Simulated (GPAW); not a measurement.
# S K-edge XANES of S on a O site in AlWO4, part 2 of 3

What would an atomic-resolution core-loss or X-ray measurement see at and around this defect? System: S on a O site in AlWO4.

GPAW 26.7.0; X-ray absorption from dipole matrix elements to empty bands, plane-wave PAW LDA.

So far. Step 3 (The field without a hole): The mesh shows a gap of 0.97 eV. The excited electron is kept all the same, which keeps the cell neutral.

**5. Spectrum with XCH, S atom 9**

The holes are 6.3 Å apart. In GPAW the data set carries the hole's charge, so charge=0 means a charged cell and charge=-1 a neutral one. The excited electron is kept in the cell, where it fills the lowest empty states and screens the hole. After the field has converged, empty bands are computed with the density fixed and the dipole matrix elements are summed.

The absorber has 1 Al at 2.17 Å and 2 W at 2.24 Å (distorted trigonal planar; the defect atom itself).

File xas.py:

```python
import numpy as np
from ase import Atoms
from ase.parallel import parprint, paropen
from gpaw import GPAW, PW, FermiDirac, Mixer, MixerDif, setup_paths
from gpaw.test import gen
setup_paths.insert(0, '.')
gen('S', name='fch1s', xcname='LDA', corehole=(1, 0, 1), write_xml=True)
from gpaw.mpi import world
world.barrier()

atoms = Atoms('W4Al4SO15',
    cell=[[6.34346862, 0, 0],
     [0, -6.64345056, 0],
     [-3.17173431, 3.32172528, -5.64432692]],
    scaled_positions=[[0.869797, 0.865408, 0.7384815],
     [0.130586, 0.1262187, 0.2601317],
     [0.3573279, 0.3491068, 0.7140011],
     [0.642685, 0.6343951, 0.284614],
     [0.5007906, 0.0513889, 0.9992762],
     [0.7506754, 0.2437974, 0.5006125],
     [0.0001996, 0.4874926, 0.999305],
     [0.2493809, 0.7424971, 0.4979993],
     [0.4978704, 0.7254798, 0.999302],
     [0.7505996, 0.9668313, 0.5016051],
     [0.9996789, 0.1964106, 0.9992823],
     [0.2481236, 0.464531, 0.4969688],
     [0.4998723, 0.3121296, 0.9992656],
     [0.760327, 0.5298192, 0.520011],
     [0.0003491, 0.7928813, 0.9992616],
     [0.2393965, 0.0090496, 0.4785128],
     [0.5743957, 0.8869672, 0.7451743],
     [0.828503, 0.1410894, 0.2533851],
     [0.0732554, 0.3572859, 0.7463032],
     [0.3263401, 0.6102413, 0.2523706],
     [0.1712283, 0.8875481, 0.7451412],
     [0.4253804, 0.1417102, 0.253495],
     [0.673369, 0.3582679, 0.7467461],
     [0.9258956, 0.6107994, 0.2517484]],
    pbc=True)
atoms.calc = calc = GPAW(legacy_gpaw=True, mode=PW(450, force_complex_dtype=True), xc='LDA', setups={8: 'fch1s'},
    kpts={'size': (2, 2, 2), 'gamma': True}, occupations=FermiDirac(0.04),
    charge=-1, mixer=Mixer(0.1, 5, 50), maxiter=150,
    convergence={'density': 0.0001, 'eigenstates': 1e-6}, txt='scf.txt')
energy = atoms.get_potential_energy() + calc.get_reference_energy()
ef = calc.get_fermi_level()
out = dict(energy=energy, fermi=ef, forces=atoms.get_forces().tolist())
parprint(f'all-electron energy {energy:.4f} eV, Fermi level {ef:.4f} eV')
ev = np.array([[calc.get_eigenvalues(k, s) for k in range(len(calc.get_ibz_k_points()))] for s in range(calc.get_number_of_spins())])
out['homo'], out['lumo'], out['counts'] = ev[ev < ef].max(), ev[ev > ef].min(), sorted(set((ev < ef).sum((0, 2)).tolist()))
out['filled'] = (ev[:, 0] < ef).sum(1).tolist()

from ase.units import Ha
from gpaw.xas import dipole_matrix_elements
nb = int(calc.get_number_of_electrons() / 2) + 133
top, nb = nb, nb + 8 + nb // 12
nscf = calc.fixed_density(kpts={'size': (3, 3, 3), 'gamma': True}, nbands=nb,
    convergence={'bands': top, 'eigenstates': 5e-3}, maxiter=60, txt='nscf.txt')
cell = atoms.cell.array
ops = [cell.T @ U.T @ np.linalg.inv(cell.T) for U in nscf.wfs.kd.symmetry.op_scc]
filled = [82]  # bands filled in the ground state, by spin
E = np.arange(-6, 28, 0.1)
fwhm = np.interp(E, [4, 25], [0.9, 3.5])
Y, X, zero, highest = 0, 0, 1e9, 1e9
for spin in range(nscf.get_number_of_spins()):
    wfs = nscf.wfs
    mine = wfs.bd.get_slice()  # this rank's bands
    A = dipole_matrix_elements(wfs.setups[8])
    eps = np.zeros((wfs.kd.nibzkpts, nb))
    d = np.zeros((3, A.shape[1], wfs.kd.nibzkpts, nb), complex)
    for kpt in wfs.kpt_u:
        if kpt.s == spin and 8 in kpt.P_ani:
            eps[kpt.k, mine] = kpt.eps_n * Ha
            d[:, :, kpt.k, mine] = (kpt.weight * wfs.nspins / 2) ** 0.5 * np.inner(A, kpt.P_ani[8])
    world.sum(eps)
    world.sum(d)
    T = np.einsum('amkn,bmkn->abkn', d, d.conj()).real
    T = sum(np.einsum('ai,ijkn,bj->abkn', R, T, R) for R in ops) / len(ops)
    empty = np.ones_like(eps, bool) & (np.arange(nb) >= filled[spin])
    zero, highest = min(zero, eps[empty].min()), min(highest, eps[:, top - 1].min())
    lines = [(eps, T, empty)] if spin == 0 else lines + [(eps, T, empty)]
for eps, T, empty in lines:
    f = np.einsum('aakn->akn', T).reshape(3, -1)
    x = eps.ravel() - zero
    w = np.interp(x, E, fwhm) / 2.35482
    g = np.exp(-0.5 * ((E[:, None] - x) / w) ** 2) / (w * (2 * np.pi) ** 0.5)
    Y = Y + (f * empty.ravel()) @ g.T
    X = X + (f * ~empty.ravel()) @ g.T
out.update(E=E.round(2).tolist(), xas=Y.tolist(), xes=X.tolist(), zero=zero, valid=highest - zero, nk=len(eps), nb=nb)
for i in range(0, len(E), 10):
    parprint(f'{E[i]:7.2f}', *(f'{v:10.3e}' for v in Y[:, i]))
import json
with paropen('out.json', 'w') as f:
    json.dump(out, f)
```

Command:

```console
$ OMP_NUM_THREADS=1 mpirun -n 4 gpaw python xas.py
```

Numbers of over 12 decimals in the logs are rounded to 6 here.

The program printed:

```text
Input parameters:
  charge: -1
  convergence: {density: 0.0001,
                eigenstates: 1e-06}
  kpts: {gamma: True,
         size: (2, 2, 2)}
  maxiter: 150
  mixer: {backend: pulay,
          beta: 0.1,
          method: separate,
          nmaxold: 5,
          weight: 50}
  mode: {ecut: 450.000000,
         force_complex_dtype: True,
         name: pw}
  occupations: {fixmagmom: False,
                name: fermi-dirac,
                width: 0.04}
  setups: {8: fch1s}

Initialize ...

[... PAW data sets ...]

Reference energy: -1819136.285187  # eV

Spin-paired calculation

[... convergence settings ...]
Symmetries present (total): 1
  [... symmetry matrices ...]

8 k-points: 2 x 2 x 2 Monkhorst-Pack grid + [1/4,1/4,1/4]
8 k-points in the irreducible part of the Brillouin zone
       k-points in crystal coordinates                weights
   0:     0.00000000    0.00000000    0.00000000          1/8
   1:     0.00000000    0.00000000    0.50000000          1/8
   2:     0.00000000    0.50000000    0.00000000          1/8
   3:     0.00000000    0.50000000    0.50000000          1/8
   4:     0.50000000    0.00000000    0.00000000          1/8
   5:     0.50000000    0.00000000    0.50000000          1/8
   6:     0.50000000    0.50000000    0.00000000          1/8
   7:     0.50000000    0.50000000    0.50000000          1/8

Wave functions: Plane wave expansion
  Cutoff energy: 450.000 eV
  Number of coefficients (min, max): 5138, 5179
  Pulay-stress correction: 0.000000 eV/Ang^3 (de/decut=0.000000)
  Using FFTW library
  Wavefunction extrapolation:
    Improved wavefunction reuse through dual PAW basis

Occupation numbers: Fermi-Dirac:
  width: 0.0400  # eV

Eigensolver
   Davidson(niter=2)

Densities:
  Coarse grid: 32*35*36 grid
  Fine grid: 64*70*72 grid
  Total Charge: 0.000000

Density mixing:
  Method: separate
  Backend: pulay
  Linear mixing parameter: 0.1
  old densities: 5
  Width of damping distribution: 1.1
  Damping of long wavelength oscillations: 50

[... Hamiltonian set-up ...]
Number of atoms: 24
Number of atomic orbitals: 132
Number of bands in calculation: 103
Number of valence electrons: 165
Bands to converge: occupied

... initialized

Initializing position-dependent things.

Density initialized from atomic densities
Creating initial wave functions:
  103 bands from LCAO basis set

                  W   O      O
                   O
                   O     Al O
                 O      W
             O  AlWAl O    O
          Al      O    O
             O   S O    W
         O

Atomic positions and initial magnetic moments

Positions:
   0 W      3.175263   -3.296263   -4.168231    ( 0.0000,  0.0000,  0.0000)
   1 W      0.003300    0.025558   -1.468268    ( 0.0000,  0.0000,  0.0000)
   2 W      0.002077    0.052442   -4.030056    ( 0.0000,  0.0000,  0.0000)
   3 W      3.174132   -3.269163   -1.606454    ( 0.0000,  0.0000,  0.0000)
   4 Al     0.007311    2.977921   -5.640242    ( 0.0000,  0.0000,  0.0000)
   5 Al     3.174076    0.043241   -2.825621    ( 0.0000,  0.0000,  0.0000)
   6 Al    -3.168264    0.080784   -5.640404    ( 0.0000,  0.0000,  0.0000)
[...]
21 O      1.894368   -0.099404   -1.430809    ( 0.0000,  0.0000,  0.0000)
  22 O      1.903015    0.100350   -4.214879    ( 0.0000,  0.0000,  0.0000)
  23 O      5.074911   -3.221577   -1.420950    ( 0.0000,  0.0000,  0.0000)

Unit cell:
           periodic     x           y           z      points  spacing
  1. axis:    yes    6.343469    0.000000    0.000000    32     0.1728
  2. axis:    yes    0.000000   -6.643451    0.000000    35     0.1636
  3. axis:    yes   -3.171734    3.321725   -5.644327    36     0.1568

  Lengths:   6.343469   6.643451   7.276825
  Angles:  117.160202 115.840531  90.000000

Effective grid spacing dv^(1/3) = 0.1807

iter:   1  -238.125634
iter:   2  -227.547310   -0.91  -0.91
iter:   3  -219.428588   -0.54  -1.02
iter:   4  -218.858308   -2.04  -1.35
iter:   5  -218.569488   -2.07  -1.41
iter:   6  -218.508035   -2.31  -1.64
iter:   7  -218.423429   -2.94  -2.08
iter:   8  -218.397498   -3.43  -2.37
iter:   9  -218.394505c  -4.05  -2.70
iter:  10  -218.393482c  -4.57  -2.93
iter:  11  -218.392969c  -4.89  -3.06
iter:  12  -218.392842c  -5.73  -3.24
iter:  13  -218.392678c  -5.51  -3.35
iter:  14  -218.392659c  -6.72c -3.73
iter:  15  -218.392637c  -6.58c -3.89
iter:  16  -218.392634c  -7.47c -4.35c

Converged after 16 iterations.

Dipole moment: (-0.699072, -0.070164, -1.065156) |e|*Ang

Energy contributions relative to reference atoms: (reference = -1819136.285187)

Kinetic:       +188.460765
Potential:     -178.328328
External:        +0.000000
XC:            -227.030376
Entropy (-ST):   -0.038856
Local:           -1.475268
SIC:             +0.000000
--------------------------
Free energy:   -218.412062
Extrapolated:  -218.392634

Showing only first 2 kpts
 Kpt  Band  Eigenvalues  Occupancy
  0    80      7.53100    2.00000
  0    81      7.99138    2.00000
  0    82      9.14072    1.97496
  0    83     10.17548    0.00000

  1    80      7.71835    2.00000
  1    81      8.05411    2.00000
  1    82      9.07562    1.99503
[...]
Fermi level: 9.31543

No gap
No difference between direct/indirect transitions

Forces in eV/Ang:
  0 W    -0.01653   -0.10980    0.99934
  1 W    -0.01468   -0.11271   -0.99668
  2 W    -0.00719    1.97573    2.52932
  3 W    -0.00840    1.97397   -2.52131
  4 Al   -0.00719   -0.75748   -0.00195
  5 Al   -0.00848   -0.13769    0.11089
  6 Al   -0.01004    0.17450    0.00138
[...]
21 O     0.65694    0.17225    0.33162
 22 O    -0.24078   -0.32514   -0.25169
 23 O    -0.24015   -0.32326    0.24800
Scalar-relativistic atomic LDA calculation for S (Sulfur, Z=16)
Core hole in 1s state (1s occupation: 1.0)
450 radial gridpoints.
|------------------------------------------------|
|------------------------------------------------|
[... the atom generator's iteration count ...]

Energy contributions:
-------------------------
Kinetic:     +307.027779
XC:           -20.036781
Potential:   -593.463960
-------------------------
Total:       -306.472962

state      eigenvalue         ekin         rmax
-----------------------------------------------
1s^1.0 :   -94.587655   125.271961        0.063
2s^2.0 :    -9.346963    20.537295        0.374
2p^6.0 :    -7.528664    20.376522        0.303
3s^2.0 :    -1.141348     3.532854        1.290
3p^4.0 :    -0.722112     2.839097        1.384
-----------------------------------------------
(units: Bohr and Hartree)

Generating PAW setup
Kinetic energy of the core from tauc = 289.375410
Cutoffs:
rc(s)=1.840
rc(p)=1.850
rc(d)=1.700
rc(vbar)=1.720
rc(comp)=1.430
rc(nct)=1.850

Kinetic energy of the core states: 288.605682
Charge: 1.0
Core electrons: 9.0
Valence electrons: 6.0
Pseudo-core charge: 0.024693
Shape function alpha=4.890
Pseudo-electron charge 6.344591
state    eigenvalue         norm
--------------------------------
3s(2) :    -1.141348     1.235204
*s    :    -0.141348
3p(4) :    -0.722112     0.962372
*p    :     0.277888
*d    :     0.000000
--------------------------------

Diagonalizing with gridspacing h=0.050

state   all-electron     PAW
-------------------------------
3s:      -1.141348    -1.142157
3p:      -0.722112    -0.722797
*d:                   -0.153507
*f:                   -0.016109
-------------------------------
all-electron energy -1819354.6778 eV, Fermi level 9.3154 eV
[...]
25.00  2.191e-06  1.594e-06  1.410e-06
  26.00  1.708e-06  1.456e-06  1.284e-06
  27.00  1.331e-06  1.458e-06  1.187e-06
```

The job ended after 2.5 min (4 MPI ranks of Intel Xeon Platinum 8559C (Emerald Rapids), shared host; peak memory 0.55 GiB).

The S K spectrum, S atom 9, excited-electron core hole (neutral cell) (energy from the bottom of the conduction band, which holds the excited electron; intensity scaled to a mean of 1 over the first 20 eV):

| E (eV) | isotropic | ε ∥ x | ε ∥ y | ε ∥ z |
| --- | --- | --- | --- | --- |
| -2.0 | 0.00 | 0.00 | 0.00 | 0.00 |
| -1.5 | 0.00 | 0.00 | 0.00 | 0.00 |
| -1.0 | 0.00 | 0.00 | 0.00 | 0.00 |
| -0.5 | 0.04 | 0.10 | 0.01 | 0.00 |
| 0.0 | 0.21 | 0.58 | 0.04 | 0.01 |
| 0.5 | 0.37 | 1.04 | 0.05 | 0.02 |
| 1.0 | 0.38 | 1.05 | 0.05 | 0.04 |
| 1.5 | 0.37 | 0.93 | 0.13 | 0.05 |
| 2.0 | 0.37 | 0.75 | 0.31 | 0.04 |
| 2.5 | 0.24 | 0.40 | 0.29 | 0.02 |
| 3.0 | 0.10 | 0.09 | 0.10 | 0.12 |
| 3.5 | 0.55 | 0.01 | 0.15 | 1.49 |
| 4.0 | 1.67 | 0.03 | 0.74 | 4.23 |
| 4.5 | 1.34 | 0.06 | 1.22 | 2.74 |
| 5.0 | 0.51 | 0.12 | 0.78 | 0.63 |
| 5.5 | 0.44 | 0.16 | 0.68 | 0.47 |
| 6.0 | 0.54 | 0.13 | 1.05 | 0.44 |
| 6.5 | 0.67 | 0.18 | 1.46 | 0.36 |
| 7.0 | 0.74 | 0.34 | 1.54 | 0.36 |
| 7.5 | 0.73 | 0.56 | 1.27 | 0.37 |
| 8.0 | 0.72 | 0.78 | 0.99 | 0.40 |
| 8.5 | 0.76 | 0.90 | 0.91 | 0.49 |
| 9.0 | 0.78 | 0.85 | 0.86 | 0.63 |
| 9.5 | 0.81 | 0.75 | 0.83 | 0.85 |
| 10.0 | 0.95 | 0.86 | 0.88 | 1.12 |
| 10.5 | 1.19 | 1.18 | 0.98 | 1.40 |
| 11.0 | 1.39 | 1.48 | 1.09 | 1.61 |
| 11.5 | 1.50 | 1.61 | 1.20 | 1.69 |
| 12.0 | 1.54 | 1.61 | 1.38 | 1.62 |
| 12.5 | 1.59 | 1.60 | 1.69 | 1.48 |
| 13.0 | 1.72 | 1.56 | 2.19 | 1.39 |
| 13.5 | 1.88 | 1.45 | 2.78 | 1.41 |
| 14.0 | 2.00 | 1.28 | 3.16 | 1.56 |
| 14.5 | 2.00 | 1.16 | 3.09 | 1.75 |
| 15.0 | 1.89 | 1.17 | 2.61 | 1.88 |
| 15.5 | 1.69 | 1.26 | 1.99 | 1.83 |
| 16.0 | 1.48 | 1.33 | 1.47 | 1.64 |
| 16.5 | 1.28 | 1.31 | 1.15 | 1.39 |
| 17.0 | 1.12 | 1.19 | 0.98 | 1.19 |
| 17.5 | 1.00 | 1.02 | 0.89 | 1.07 |
| 18.0 | 0.89 | 0.86 | 0.81 | 1.00 |
| 18.5 | 0.81 | 0.74 | 0.74 | 0.94 |
| 19.0 | 0.74 | 0.66 | 0.69 | 0.87 |
| 19.5 | 0.70 | 0.62 | 0.65 | 0.81 |
| 20.0 | 0.67 | 0.62 | 0.63 | 0.76 |
| 20.5 | 0.66 | 0.64 | 0.63 | 0.71 |
| 21.0 | 0.67 | 0.69 | 0.63 | 0.68 |
| 21.5 | 0.69 | 0.76 | 0.63 | 0.66 |
| 22.0 | 0.71 | 0.83 | 0.64 | 0.65 |
| 22.5 | 0.73 | 0.89 | 0.65 | 0.64 |
| 23.0 | 0.74 | 0.94 | 0.66 | 0.63 |
| 23.5 | 0.74 | 0.96 | 0.66 | 0.61 |
| 24.0 | 0.72 | 0.94 | 0.65 | 0.59 |
| 24.5 | 0.69 | 0.90 | 0.63 | 0.56 |
| 25.0 | 0.65 | 0.82 | 0.60 | 0.53 |
| 25.5 | 0.60 | 0.73 | 0.57 | 0.50 |
| 26.0 | 0.56 | 0.64 | 0.55 | 0.48 |
| 26.5 | 0.52 | 0.56 | 0.54 | 0.46 |
| 27.0 | 0.50 | 0.50 | 0.55 | 0.45 |
| 27.5 | 0.49 | 0.46 | 0.57 | 0.43 |

Main maxima below 24 eV (height): 0.7 eV (0.39), 4.2 eV (1.77), 14.3 eV (2.02) and 23.2 eV (0.74). A K edge sees empty p states; the first features are S p mixed into the empty d states of the W neighbours, and the broad ones above probably into the cations' higher empty bands.

The total-energy difference is 2472.95 eV. One term is added: -16.82 eV, since the hole is spin-paired here and a spin-polarised one costs that much less in the free atom (computed apart). The photon energy is then 2456.13 eV. The functional leaves an error in such absolute values: in the free atom LDA prices this hole 9.1 eV below PBE (computed apart), and PBE is itself good to a few eV.

**6. Cell without a hole, the energy reference**

The absorbing element, whose data set is made anew, changes for the next run, so it gets a reference energy of its own.

File scf.py:

```python
import numpy as np
from ase import Atoms
from ase.parallel import parprint, paropen
from gpaw import GPAW, PW, FermiDirac, Mixer, MixerDif, setup_paths
from gpaw.test import gen
setup_paths.insert(0, '.')
gen('Al', name='nch1s', xcname='LDA', corehole=(1, 0, 0), write_xml=True)
from gpaw.mpi import world
world.barrier()

atoms = Atoms('W4Al4SO15',
    cell=[[6.34346862, 0, 0],
     [0, -6.64345056, 0],
     [-3.17173431, 3.32172528, -5.64432692]],
    scaled_positions=[[0.869797, 0.865408, 0.7384815],
     [0.130586, 0.1262187, 0.2601317],
     [0.3573279, 0.3491068, 0.7140011],
     [0.642685, 0.6343951, 0.284614],
     [0.5007906, 0.0513889, 0.9992762],
     [0.7506754, 0.2437974, 0.5006125],
     [0.0001996, 0.4874926, 0.999305],
     [0.2493809, 0.7424971, 0.4979993],
     [0.4978704, 0.7254798, 0.999302],
     [0.7505996, 0.9668313, 0.5016051],
     [0.9996789, 0.1964106, 0.9992823],
     [0.2481236, 0.464531, 0.4969688],
     [0.4998723, 0.3121296, 0.9992656],
     [0.760327, 0.5298192, 0.520011],
     [0.0003491, 0.7928813, 0.9992616],
     [0.2393965, 0.0090496, 0.4785128],
     [0.5743957, 0.8869672, 0.7451743],
     [0.828503, 0.1410894, 0.2533851],
     [0.0732554, 0.3572859, 0.7463032],
     [0.3263401, 0.6102413, 0.2523706],
     [0.1712283, 0.8875481, 0.7451412],
     [0.4253804, 0.1417102, 0.253495],
     [0.673369, 0.3582679, 0.7467461],
     [0.9258956, 0.6107994, 0.2517484]],
    pbc=True)
atoms.calc = calc = GPAW(legacy_gpaw=True, mode=PW(450, force_complex_dtype=True), xc='LDA', setups={4: 'nch1s'},
    kpts={'size': (2, 2, 2), 'gamma': True}, occupations=FermiDirac(0.02),
    charge=0, mixer=Mixer(0.1, 5, 50), maxiter=150,
    convergence={'density': 0.0001, 'eigenstates': 1e-6}, txt='scf.txt')
energy = atoms.get_potential_energy() + calc.get_reference_energy()
ef = calc.get_fermi_level()
out = dict(energy=energy, fermi=ef, forces=atoms.get_forces().tolist())
parprint(f'all-electron energy {energy:.4f} eV, Fermi level {ef:.4f} eV')
ev = np.array([[calc.get_eigenvalues(k, s) for k in range(len(calc.get_ibz_k_points()))] for s in range(calc.get_number_of_spins())])
out['homo'], out['lumo'], out['counts'] = ev[ev < ef].max(), ev[ev > ef].min(), sorted(set((ev < ef).sum((0, 2)).tolist()))
out['filled'] = (ev[:, 0] < ef).sum(1).tolist()
import json
with paropen('out.json', 'w') as f:
    json.dump(out, f)
```

Command:

```console
$ OMP_NUM_THREADS=1 mpirun -n 4 gpaw python scf.py
```

The program printed:

```text
Input parameters:
  convergence: {density: 0.0001,
                eigenstates: 1e-06}
  kpts: {gamma: True,
         size: (2, 2, 2)}
  maxiter: 150
  mixer: {backend: pulay,
          beta: 0.1,
          method: separate,
          nmaxold: 5,
          weight: 50}
  mode: {ecut: 450.000000,
         force_complex_dtype: True,
         name: pw}
  occupations: {fixmagmom: False,
                name: fermi-dirac,
[...]
3s(2) :    -0.287726     1.053448
*s    :     0.712274
3p(1) :    -0.102289     0.999482
*p    :     0.897711
*d    :     0.000000
--------------------------------

Diagonalizing with gridspacing h=0.050

state   all-electron     PAW
-------------------------------
3s:      -0.287726    -0.287811
3p:      -0.102289    -0.102345
*d:                    0.027274
*f:                    0.064816
-------------------------------
all-electron energy -1821827.6319 eV, Fermi level 8.5299 eV
[key lines of the parts left out:]
Converged after 15 iterations.
Dipole moment: (-0.684548, 0.185369, -1.038800) |e|*Ang
Free energy:   -206.316826
Fermi level: 8.52987
```

The job ended after 51 s (4 MPI ranks; peak memory 0.37 GiB; 3.4 min of CPU time).

Reference energy: -1821827.632 eV with the cores included.

[end of part 2 of 3]

[Banner, clock and machine lines of the logs are left out without a mark of their own.]

[Logs are printed without paths, hosts, clocks, repeated set-up lines and the standing remarks that a program may print on its own settings, such as how far it seeks lower states.]

[Hosts, paths, dates, database ids (printed as entryN), source tags and the programs' standing remarks are cut or masked in the printed files.]

[Lists of maxima count a maximum above −3 eV only where it reaches 4 % of the highest in the window and stands out from its surroundings by 2 % of it (1.5 % where it reaches 55 %); shoulders and weaker maxima are passed over, and of the rest the first, up to two pre-edge ones and the few strongest are named.]
